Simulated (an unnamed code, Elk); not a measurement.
# Optical response of a layer of CdBrCl (model structure), part 2 of 2

Wanted: the polarisability per area and the absorbance of a CdBrCl (model structure) sheet. The structure is a model built here, which may or may not match a known phase. The cell is first relaxed with the unnamed code.

Elk 11.2.3 (patched build); DFT, PBE, all-electron APW+lo, Dirac cores, scalar-relativistic bands, independent-particle optical response without local fields.

So far: The starting structure; Relaxation.

## Step 3: Ground state

First the ground state: is it a metal or has it a gap?

This step: DFT, PBE, all-electron APW+lo, Dirac cores, scalar-relativistic bands, ground state (Elk 11.2.3 (patched build)).

The cell differs from the one that the last finished run ended in (c 29.704 → 18.821 Å).

Input file elk.in:

```
tasks
  0
  120

xctype
  20

nempty
  30

lorbcnd
  .true.

rgkmax
  7.0

swidth
  0.0018375

maxscl
  100

epsengy
  1e-05

sppath
  './'

avec
  7.954126686819 -0.001125196792 0.000000000000
  0.011541700538 7.731711362094 0.000000000000
  0.000000000000 0.000000000000 35.566082726586

atoms
  3
  'Cd.in'
  1
  0.005467260200 0.504506351900 0.496405494500   0.000 0.000 0.000
  'Br.in'
  1
  0.505429653300 0.503822820700 0.581337048900   0.000 0.000 0.000
  'Cl.in'
  1
  0.005277006500 0.004423737400 0.418662951100   0.000 0.000 0.000

ngridk
  13 14 1
```

On the command line:

```console
OMP_NUM_THREADS=4 elk
```

Numbers of over 12 decimals in the logs are rounded to 6 here.

The program printed:

```text
┌─────────────────────────┐
│ Elk code version 11.2.3 │
└─────────────────────────┘

All units are atomic (Hartree, Bohr, etc.)

┌─────────────────────────────────────────────────┐
│ Ground-state run starting from atomic densities │
└─────────────────────────────────────────────────┘

Lattice vectors :
   7.954126687     -0.1125196792E-02   0.000000000
  0.1154170054E-01   7.731711362       0.000000000
   0.000000000       0.000000000       35.56608273

Reciprocal lattice vectors :
  0.7899275719     -0.1179183632E-02   0.000000000
  0.1149582451E-03  0.8126511307      -0.000000000
  -0.000000000       0.000000000      0.1766622812

Unit cell volume      :    2187.279399
Brillouin zone volume :   0.1134058198

Muffin-tin inner radius fraction :   0.1000000000E-01

Nuclei treated as point charges

Species : 1 (Cd)
 parameters loaded from : Cd.in
 name : cadmium
 nuclear charge    :   -48.00000000
 electronic charge :    48.00000000
 atomic mass :    204912.7176
 muffin-tin radius :    2.545469604
 number of radial points in muffin-tin :   1193
 inner part over the whole radius :   0.9899989313E-02
 number on inner part of muffin-tin    :    849
 approximate nuclear radius :   0.8708852602E-04
 number of mesh points to nuclear radius :    427
 atomic positions (lattice), magnetic fields (Cartesian) :
  1 :   0.00000000  0.00000000  0.00000000    0.00000000  0.00000000  0.00000000

Species : 2 (Br)
 parameters loaded from : Br.in
 name : bromine
 nuclear charge    :   -35.00000000
 electronic charge :    35.00000000
 atomic mass :    145656.0816
 muffin-tin radius :    2.398441585
 number of radial points in muffin-tin :    993
 inner part over the whole radius :   0.9935898546E-02
 number on inner part of muffin-tin    :    703
 approximate nuclear radius :   0.7858070945E-04
 number of mesh points to nuclear radius :    344
 atomic positions (lattice), magnetic fields (Cartesian) :
  1 :   0.49996239  0.99931647  0.08493155    0.00000000  0.00000000  0.00000000

Species : 3 (Cl)
 parameters loaded from : Cl.in
 name : chlorine
 nuclear charge    :   -17.00000000
 electronic charge :    17.00000000
 atomic mass :    64626.86550
 muffin-tin radius :    2.155258391
 number of radial points in muffin-tin :    793
 inner part over the whole radius :   0.9861450876E-02
 number on inner part of muffin-tin    :    554
 approximate nuclear radius :   0.6305718926E-04
 number of mesh points to nuclear radius :    253
 atomic positions (lattice), magnetic fields (Cartesian) :
  1 :   0.99980975  0.49991739  0.92225746    0.00000000  0.00000000  0.00000000

Total number of atoms per unit cell :    3
Total muffin-tin volume :    168.8154396
 ratio of muffin-tin to unit cell volume :   0.7718055575E-01

Spin treatment :
 spin-unpolarised

Number of Bravais lattice symmetries :    4
Number of crystal symmetries         :    1
Crystal has no inversion symmetry
Complex Hermitian eigensolver will be used

k-point grid :     13    14     1
k-point offset :    0.000000000       0.000000000       0.000000000
k-point set is reduced with full crystal symmetry group
Total number of k-points :      182

Muffin-tin radius times maximum |G+k| :    7.000000000
 using average radius
Maximum |G+k| for APW functions       :    2.958092459
Maximum (1/2)|G+k|²                   :    4.375155498
Maximum |G| for potential and density :    12.00000000
Constant for pseudocharge density :    8
 order of it for each species :   15  15  15
 order of it for pair densities of each species (exact exchange by exxq0 0: 15) :   11  10   7
Radial integration step length :    1

G-vector grid sizes :     32    30   140
Number of G-vectors :    63757

Maximum angular momentum used for
 APW functions            :    8
 outer part of muffin-tin :    6
 inner part of muffin-tin :    2

Total nuclear charge    :   -100.0000000
Total core charge       :    58.00000000
Total valence charge    :    42.00000000
Total excess charge     :    0.000000000
Total electronic charge :    100.0000000

Effective Wigner radius, rₛ :    1.734889763

Number of empty states         :     90
Total number of valence states :    112
Total number of core states    :     58

Conduction state local-orbitals added automatically
Third-order local-orbitals added for an l without core states : F
Total number of local-orbitals :    184

Exchange-correlation functional :     20     0     0
 Perdew-Burke-Ernzerhof, Phys. Rev. Lett. 77, 3865 (1996)
 gradient requirement :    1
 generalised gradient approximation (GGA)

Smearing type :    3
 Fermi-Dirac
Smearing width :   0.1837500000E-02
Effective electronic temperature (K) :    580.2366081

Mixing type :    3
 Broyden mixing, J. Phys. A: Math. Gen. 17, L317 (1984)

Kohn-Sham potential initialised from atomic data

┌──────────────────────────────┐
│ Self-consistent loop started │
└──────────────────────────────┘

┌─────────────────┐
│ Loop number : 1 │
└─────────────────┘

Energies :
 Fermi                       :    -0.198087
 sum of occupied eigenvalues :     -5165.3795472326
 electron kinetic            :      9004.0554991318
 core electron kinetic       :      8562.9564700733
 Coulomb                     :     -17393.149486189
 Coulomb potential           :     -13813.985077991
 nuclear-nuclear             :      1066.4609991899
 electron-nuclear            :     -23109.376328971
 Hartree                     :      4649.7658435921
 Madelung                    :     -10486.156947193
 xc potential                :     -355.44996837358
 exchange                    :     -270.30481461321
 correlation                 :     -4.940353
 electron entropic           :    -0.43437021923351E-11
 total energy                :     -8664.3391546840

Density of states at Fermi energy :   0.5597151447E-07
 (states/Hartree/unit cell)

Estimated indirect band gap :   0.1310647690
 from k-point 7 to k-point 1
Estimated direct band gap   :   0.1334166242
 at k-point 1

Charges :
 core                        :    58.00000000
 valence                     :    42.00000000
 interstitial                :    4.541818956
 muffin-tins (core leakage)
  species : 1 (Cd)
   atom 1                    :    46.23744796     (  0.3365130781E-03)
  species : 2 (Br)
   atom 1                    :    33.55519132     (  0.2291669340E-04)
  species : 3 (Cl)
   atom 1                    :    15.66554176     (  0.2083774882E-04)
 total in muffin-tins        :    95.45818104
 total calculated charge     :    99.99927704
 total charge                :    100.0000000
 error                       :   0.7229620773E-03

┌─────────────────┐
│ Loop number : 2 │
└─────────────────┘

Energies :
 Fermi                       :    -0.197758
 sum of occupied eigenvalues :     -5165.4055716694
 electron kinetic            :      9003.9388104670
 core electron kinetic       :      8562.8529933230
 Coulomb                     :     -17393.166301016
 Coulomb potential           :     -13813.858976756
 nuclear-nuclear             :      1066.4609991899
 electron-nuclear            :     -23109.535513981
 Hartree                     :      4649.9082137751
 Madelung                    :     -10486.236812638
 xc potential                :     -355.48540538062
 exchange                    :     -270.30548355969
 correlation                 :     -4.940419
 electron entropic           :    -0.43429861702774E-11
 total energy                :     -8664.4733933567

Density of states at Fermi energy :   0.5597191097E-07
 (states/Hartree/unit cell)

Estimated indirect band gap :   0.1306841934
 from k-point 7 to k-point 1
Estimated direct band gap   :   0.1330543279
 at k-point 1

Charges :
 core                        :    58.00000000
 valence                     :    42.00000000
 interstitial                :    4.543166164
 muffin-tins (core leakage)
  species : 1 (Cd)
   atom 1                    :    46.24165918     (  0.3361833111E-03)
  species : 2 (Br)
   atom 1                    :    33.55309566     (  0.2292373075E-04)
  species : 3 (Cl)
   atom 1                    :    15.66207900     (  0.2085014209E-04)
 total in muffin-tins        :    95.45683384
 total calculated charge     :    99.99927760
 total charge                :    100.0000000
 error                       :   0.7223951494E-03

RMS change in Kohn-Sham potential (target) :   0.2548797668     (  0.1000000000E-05)
Absolute change in total energy (target)   :   0.1342386727     (  0.1000000000E-04)

[... 13 loops left out ...]

┌──────────────────┐
│ Loop number : 16 │
└──────────────────┘

Energies :
 Fermi                       :    -0.152247
 sum of occupied eigenvalues :     -5163.3146576828
 electron kinetic            :      9003.7464915025
 core electron kinetic       :      8562.0794966802
 Coulomb                     :     -17392.772884859
 Coulomb potential           :     -13808.563946433
 nuclear-nuclear             :      1066.4609991899
 electron-nuclear            :     -23114.006455907
 Hartree                     :      4654.7725718581
 Madelung                    :     -10488.490911642
 xc potential                :     -358.49720275214
 exchange                    :     -270.29441367248
 correlation                 :     -4.942690
 electron entropic           :    -0.43320207992786E-11
 total energy                :     -8664.2634971975

Density of states at Fermi energy :   0.5598215745E-07
 (states/Hartree/unit cell)

Estimated indirect band gap :   0.1099963014
 from k-point 8 to k-point 1
Estimated direct band gap   :   0.1129187215
 at k-point 1

Charges :
 core                        :    58.00000000
 valence                     :    42.00000000
 interstitial                :    4.575031521
 muffin-tins (core leakage)
  species : 1 (Cd)
   atom 1                    :    46.44270099     (  0.3254422007E-03)
  species : 2 (Br)
   atom 1                    :    33.47148415     (  0.2308126670E-04)
  species : 3 (Cl)
   atom 1                    :    15.51078334     (  0.2116022594E-04)
 total in muffin-tins        :    95.42496848
 total calculated charge     :    99.99931109
 total charge                :    100.0000000
 error                       :   0.6889051632E-03

RMS change in Kohn-Sham potential (target) :   0.4784027203E-07 (  0.1000000000E-05)
Absolute change in total energy (target)   :   0.4518486094E-05 (  0.1000000000E-04)

Convergence targets achieved

┌──────────────────┐
│ Loop number : 17 │
└──────────────────┘

Energies :
 Fermi                       :    -0.152247
 sum of occupied eigenvalues :     -5163.3146563094
 electron kinetic            :      9003.7464922371
 core electron kinetic       :      8562.0794970578
 Coulomb                     :     -17392.772884726
 Coulomb potential           :     -13808.563946315
 nuclear-nuclear             :      1066.4609991899
 electron-nuclear            :     -23114.006455710
 Hartree                     :      4654.7725717943
 Madelung                    :     -10488.490911568
 xc potential                :     -358.49720223123
 exchange                    :     -270.29441366778
 correlation                 :     -4.942690
 electron entropic           :    -0.43320203019907E-11
 total energy                :     -8664.2634963246

Density of states at Fermi energy :   0.5598215078E-07
 (states/Hartree/unit cell)

Estimated indirect band gap :   0.1099962867
 from k-point 8 to k-point 1
Estimated direct band gap   :   0.1129187066
 at k-point 1

Charges :
 core                        :    58.00000000
 valence                     :    42.00000000
 interstitial                :    4.575031460
 muffin-tins (core leakage)
  species : 1 (Cd)
   atom 1                    :    46.44270100     (  0.3254422024E-03)
  species : 2 (Br)
   atom 1                    :    33.47148417     (  0.2308126484E-04)
  species : 3 (Cl)
   atom 1                    :    15.51078336     (  0.2116022622E-04)
 total in muffin-tins        :    95.42496854
 total calculated charge     :    99.99931109
 total charge                :    100.0000000
 error                       :   0.6889051803E-03

┌──────────────────────────────┐
│ Self-consistent loop stopped │
└──────────────────────────────┘

Warning : core states of species 1 leak from the muffin-tin :   0.3254422024E-03

Warning : the occupied levels lie far from the species files' linearisation energy :   0.4829752109

Wrote STATE.OUT
```

Hardware: 4 threads of Arm Neoverse V2, shared host.

Read-outs, printed or worked out from the files:

```
total energy           : -8664 Ha
Fermi energy           : -4.143 eV
DOS at the Fermi level : 2.06e-9 states/eV/cell
gap on the k-mesh      : 2.993 eV
direct gap on the mesh : 3.073 eV
```

There is a gap, 2.99 eV on this mesh (points off the mesh can give less), so no carriers' term is needed.

## Step 4: Independent particles

With the density converged, the vertical transitions are summed over the zone.

This step: DFT, PBE, all-electron APW+lo, Dirac cores, scalar-relativistic bands, independent-particle optical response without local fields (Elk 11.2.3 (patched build)).

elk.in, as its differences from that of step 3:

```diff
@@ -1,4 +1,7 @@
 tasks
-  0
-  120
+  121
+
+optcomp
+  1 1
+  3 3
 
@@ -17,9 +20,7 @@
 swidth
-  0.0018375
+  0.0036749
 
-maxscl
-  100
-
-epsengy
-  1e-05
+wplot
+  400 100 0
+  0.0 0.55124
```

On the command line:

```console
OMP_NUM_THREADS=4 elk
```

The program printed:

```text
┌─────────────────────────────────┐
│ Elk code version 11.2.3 started │
└─────────────────────────────────┘

Info(readinput): the functional depends on the density's gradient
 muffin-tin radial points multiplied by    2.00000
 (not where nrmtscf is given)

┌────────────────────┐
│ Current task : 121 │
└────────────────────┘
Info(checkmt): changed muffin-tin radius of species 1 (Cd) from   2.6000 to   2.5455
Info(checkmt): changed muffin-tin radius of species 2 (Br) from   2.4000 to   2.3984
Info(checkmt): changed muffin-tin radius of species 3 (Cl) from   2.2000 to   2.1553

Info(findsymcrys): atomic basis shift (lattice) :
  0.9945327398      0.4954936481      0.5035945055
See GEOMETRY.OUT for new atomic positions

Info(dielectric):
 dielectric tensor written to EPSILON_ij.OUT
 optical conductivity written to SIGMA_ij.OUT
 for components
  i = 1, j = 1
  i = 3, j = 3

┌──────────────────┐
│ Elk code stopped │
└──────────────────┘
```

This step gave:

| Quantity | Value |
| --- | --- |
| static polarisability along x | 1.234 Å |
| strongest absorbance peak | 10.16 eV |
| peak absorbance | 9.768 % |

The absorbance of the free sheet, E ∥ x has structure finer than the step of the table below, so its rows give means over 0.25 eV, whole bins alone (the curve runs from 0 to 15.0 eV). Peaks (eV: height): 4.800: 6.17, 7.575: 9.74, 8.363: 8.42, 9.338: 8.12, 10.162: 9.77, 11.588: 7.18.

Values under the direct gap are tails of Lorentzian lines. The absorbance of the free sheet, E ∥ x by photon energy; means over each step:

```csv
photon energy (eV),"absorbance of the free sheet, E ∥ x (%)"
0.25,2.8e-4
0.50,0.00108
0.75,0.00247
1.00,0.00454
1.25,0.00748
1.50,0.0115
1.75,0.0171
2.00,0.0250
2.25,0.0364
2.50,0.0541
2.75,0.0846
3.00,0.148
3.25,0.365
3.50,1.40
3.75,2.26
4.00,2.55
4.25,3.21
4.50,4.38
4.75,5.74
5.00,5.24
5.25,3.47
5.50,3.47
5.75,3.50
6.00,3.91
6.25,3.60
6.50,3.07
6.75,3.49
7.00,4.87
7.25,7.11
7.50,9.45
7.75,9.08
8.00,7.00
8.25,7.65
8.50,7.56
8.75,5.85
9.00,6.70
9.25,7.96
9.50,6.76
9.75,6.51
10.00,8.83
10.25,9.44
10.50,8.75
10.75,8.17
11.00,7.20
11.25,5.93
11.50,6.57
11.75,6.91
12.00,6.59
12.25,5.56
12.50,4.84
12.75,5.12
13.00,4.99
13.25,5.12
13.50,5.02
13.75,4.31
14.00,4.43
14.25,4.31
14.50,4.17
14.75,4.27
```

The Im polarisability per area, E ∥ x has structure finer than the step of the table below, so its rows give means over 0.25 eV, whole bins alone (the curve runs from 0 to 15.0 eV). Peaks (eV: height): 4.800: 2.15, 7.500: 2.25, 8.363: 1.73, 9.338: 1.49, 10.162: 1.68.

Values under the direct gap are tails of Lorentzian lines. The Im polarisability per area, E ∥ x by photon energy; means over each step:

```csv
photon energy (eV),"Im polarisability per area, E ∥ x (Å)"
0.25,0.00163
0.50,0.00332
0.75,0.00511
1.00,0.00708
1.25,0.00936
1.50,0.0120
1.75,0.0153
2.00,0.0196
2.25,0.0254
2.50,0.0339
2.75,0.0482
3.00,0.0773
3.25,0.176
3.50,0.635
3.75,0.970
4.00,1.03
4.25,1.23
4.50,1.60
4.75,2.01
5.00,1.74
5.25,1.08
5.50,1.03
5.75,0.991
6.00,1.07
6.25,0.940
6.50,0.765
6.75,0.841
7.00,1.15
7.25,1.66
7.50,2.19
7.75,2.03
8.00,1.48
8.25,1.58
8.50,1.52
8.75,1.12
9.00,1.26
9.25,1.47
9.50,1.20
9.75,1.12
10.00,1.53
10.25,1.60
10.50,1.44
10.75,1.30
11.00,1.11
11.25,0.882
11.50,0.962
11.75,0.994
12.00,0.924
12.25,0.756
12.50,0.639
12.75,0.665
13.00,0.635
13.25,0.640
13.50,0.615
13.75,0.514
14.00,0.521
14.25,0.497
14.50,0.472
14.75,0.475
```

Re polarisability per area, E ∥ x against photon energy:

photon energy (eV), Re polarisability per area, E ∥ x (Å) and a bar from the least value:
```
      0.0       1.23 ###################
      0.5       1.24 ###################
      1.0       1.27 ####################
      1.5       1.31 ####################
      2.0       1.39 #####################
      2.5       1.52 ######################
      3.0       1.76 #########################
      3.5       2.27 ##############################
      4.0       1.82 #########################
      4.5       1.76 #########################
      5.0       0.41 ###########
      5.5       0.76 ##############
      6.0       0.80 ###############
      6.5       0.88 ################
      7.0       1.52 ######################
      7.5       0.89 ################
      8.0       0.07 #######
      8.5      -0.13 #####
      9.0       0.27 #########
      9.5      -0.10 #####
     10.0       0.22 #########
     10.5      -0.37 ###
     11.0      -0.62 
     11.5      -0.26 ####
     12.0      -0.54 #
     12.5      -0.45 ##
     13.0      -0.40 ##
     13.5      -0.49 #
     14.0      -0.37 ###
     14.5      -0.37 ###
```

## Step 5: What came out

```
static polarisability along x : 1.23 Å
strongest absorbance peak     : 10.2 eV
peak absorbance               : 9.77 %
```

**Reading.** At this level (PBE, independent particles) the CdBrCl sheet has a static in-plane polarisability of 1.23 Å and absorbs 0.0 % of green light at normal incidence. In the base run the highest peak of the absorbance is 9.8 % of normally incident light, at 10.16 eV (E ∥ x, up to 15 eV). On the mesh the gap is 2.99 eV and the least direct gap 3.07 eV, so on this mesh the band edges lie at different points. Excitons and phonon-assisted transitions are missing, and so are local fields; PBE gaps are as a rule too small, which pulls the onset down and the polarisability up. The sum runs over mesh points, so small or evenly spaced maxima can still be ripples of the mesh. In the base run the cell is 18.8 Å high, and the in-plane polarisability is (ε − 1) times that height over 4π; a run in another cell uses its own height. Besides steps told in other documents, this task had 3 steps that ran out of time; those not told in a step above aren't shown.

[Machine, clock and banner lines and Python warnings are left out of the logs.]

[Logs are printed without paths, hosts, clocks, repeated set-up lines and the standing remarks that a program may print on its own settings, such as how far it seeks lower states.]

[Hosts, paths, dates, database ids (printed as entryN), source tags and the programs' standing remarks are cut or masked in the printed files.]
